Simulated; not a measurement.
# LiAl3 (Pm-3m): the cell at rest

Task: relax LiAl3 (Pm-3m) tightly.

Calculated with an electronic-structure code; DFT PBEsol, scalar-relativistic, plane waves, PAW; PAW set soft_1.

Report form: the programs' logs are mostly left out.

## 1. The starting structure

The structure is cubic, space group Pm-3m (No. 221). The conventional cell has a = 3.996 Å, b = 3.996 Å, c = 3.996 Å, α = 90.00°, β = 90.00°, γ = 90.00°. Li has 12 Al at 2.83 Å nearest. Nearest to Al lie 4 Li at 2.83 Å and 8 Al at 2.83 Å. Farther neighbours are not listed.

## 2. A coarse first look

A quick single point on a coarse mesh tells whether the cell has a gap and how far it is from rest, which sets the k mesh and smearing that follow.

input.yaml reads:

```yaml
crystal:
  lattice:
    - [3.995837, 0.0, 0.0]
    - [0.0, 3.995837, 0.0]
    - [0.0, 0.0, 3.995837]
  atoms:
    - { symbol: Li, position: [0.0, 0.0, 0.0] }
    - { symbol: Al, position: [0.5, 0.5, 0.0] }
    - { symbol: Al, position: [0.5, 0.0, 0.5] }
    - { symbol: Al, position: [0.0, 0.5, 0.5] }
kpoints:
  mp_grid: { grid: [4, 4, 4] }
hamiltonian:
  xc: pbesol
  pseudopotentials: { kind: paw, paw: { folder: soft_1 }, xc_functional: pbe }
scf:
  occupations: { method: gaussian, width: 0.1 }
output:
  forces: true
  stress: true
  eigenvalues: true
```

The run is started by

```bash
$ dft run input.yaml --threads 4 --pin off --max-ram 10240MiB --backend cpu --events-out ev --progress --plain --runs-dir out
```

Run time: 0.32 s. Hardware: 4 threads of Arm Neoverse V1, shared host; peak memory 0.29 GiB; 0.82 s of CPU time.

Numbers from this step:

```yaml
pressure: 0.3459 GPa
volume_per_atom: 15.95 Å³
gap_on_the_k_mesh: 0 eV
```

The coarse mesh shows no gap and a pressure of 0.3 GPa.

## 3. Relaxation

Harmonic phonons are second derivatives at a point where the forces vanish, and they are wanted at zero stress, so atoms and cell are relaxed first.

input.yaml, as its differences from that of step 2:

```diff
@@ -11,3 +11,3 @@
 kpoints:
-  mp_grid: { grid: [4, 4, 4] }
+  mp_grid: { grid: [10, 10, 10] }
 hamiltonian:
@@ -21 +21,6 @@
   eigenvalues: true
+relax:
+  adjacent_minimum: "off"
+  f_tol: 0.005
+  max_steps: 80
+  cell: { stress_tol: 0.05 }
```

Elapsed: 2.8 s, on 4 threads; peak memory 0.33 GiB; 10 s of CPU time.

The steps of the relaxation:

```tsv
step	energy less that of the first step (eV)	largest force component (eV/Å)	pressure (GPa)	volume (Å³)
1	0.0000	0.0000	0.27	63.80
2	-0.0001	0.0000	-0.08	64.12
3	-0.0002	0.0000	0.00	64.05
4*	-0.0002	0.0000	0.00	64.05
```

Relaxation steps marked * repeat the geometry before them on a plane-wave basis chosen anew for their cell, so energy and pressure can jump there.

Forces are held to the 48 operations that the run works with; a distortion that breaks them can't arise in this run.

```tsv
conventional cell, symmetrised	before	after	change
a (Å)	3.996	4.001	+0.1 %
b (Å)	3.996	4.001	+0.1 %
c (Å)	3.996	4.001	+0.1 %
volume (Å³/atom)	15.95	16.01	+0.4 %
```

The relaxed structure:

```cif
data_structure
_symmetry_space_group_name_H-M 'P 1'
_symmetry_Int_Tables_number 1
_cell_length_a 4.0010
_cell_length_b 4.0010
_cell_length_c 4.0010
_cell_angle_alpha 90.000
_cell_angle_beta 90.000
_cell_angle_gamma 90.000
_cell_volume 64.05
loop_
_atom_site_label
_atom_site_type_symbol
_atom_site_fract_x
_atom_site_fract_y
_atom_site_fract_z
_atom_site_occupancy
Li1 Li 0.00000 0.00000 0.00000 1
Al2 Al 0.50000 0.50000 0.00000 1
Al3 Al 0.50000 0.00000 0.50000 1
Al4 Al 0.00000 0.50000 0.50000 1
```

Numbers from this step:

```
pressure        : 8.46e-4 GPa
volume per atom : 16.01 Å³
```

In this step the volume went from 15.95 to 16.01 Å³/atom.

## 4. Tight relaxation

Phonons need a cell at rest on their own settings, so the relaxation is repeated with tight tolerances on forces and stress on the k mesh and occupations of the first response run.

input.yaml, the sections that differ from step 3:

```yaml
crystal:
  lattice:
    - [4.0010441042, 0.0, 0.0]
    - [0.0, 4.0010441042, 0.0]
    - [0.0, 0.0, 4.0010441042]
  atoms:
    - { symbol: Li, position: [0.0, 0.0, 0.0] }
    - { symbol: Al, position: [0.5, 0.5, 0.0] }
    - { symbol: Al, position: [0.5, 0.0, 0.5] }
    - { symbol: Al, position: [0.0, 0.5, 0.5] }
kpoints:
  mp_grid: { grid: [12, 12, 12] }
scf:
  occupations: { method: methfessel_paxton, width: 0.2 }
relax:
  adjacent_minimum: "off"
  f_tol: 0.001
  max_steps: 60
  cell: { stress_tol: 0.01 }
# hamiltonian, output: as in step 3
```

The job ended after 3.2 s (4 threads; peak memory 0.37 GiB).

Little changed from the start: no atom moved by 0.005 Å and no cell edge by 0.1 %.

Numbers from this step:

| Item | Value |
| --- | --- |
| pressure | 0.009307 GPa |
| volume per atom | 16.00 Å³ |

The forces vanish by symmetry and the pressure is 0.009 GPa, within the tolerances set. The cell now holds 16.00 Å³/atom.

## 5. What came out

| Quantity | Value |
| --- | --- |
| space group after relaxation (within 0.01 Å) | Pm-3m |
| lattice constant a | 4.000 Å |
| lattice constant b | 4.000 Å |
| lattice constant c | 4.000 Å |
| volume per atom | 16.0 Å³ |

What this shows: The forces vanish by symmetry and the pressure is 0.009 GPa, within the tolerances set. The cell now holds 16.00 Å³/atom. The relaxation keeps the symmetry of its start, so it says nothing on stability against lower symmetry. The PAW files were made for PBE and serve the other functionals too.

[Logs are printed without paths, hosts, clocks, repeated set-up lines and the standing remarks that a program may print on its own settings, such as how far it seeks lower states.]

[Hosts, paths, dates, database ids (printed as entryN), source tags and the programs' standing remarks are cut or masked in the printed files.]
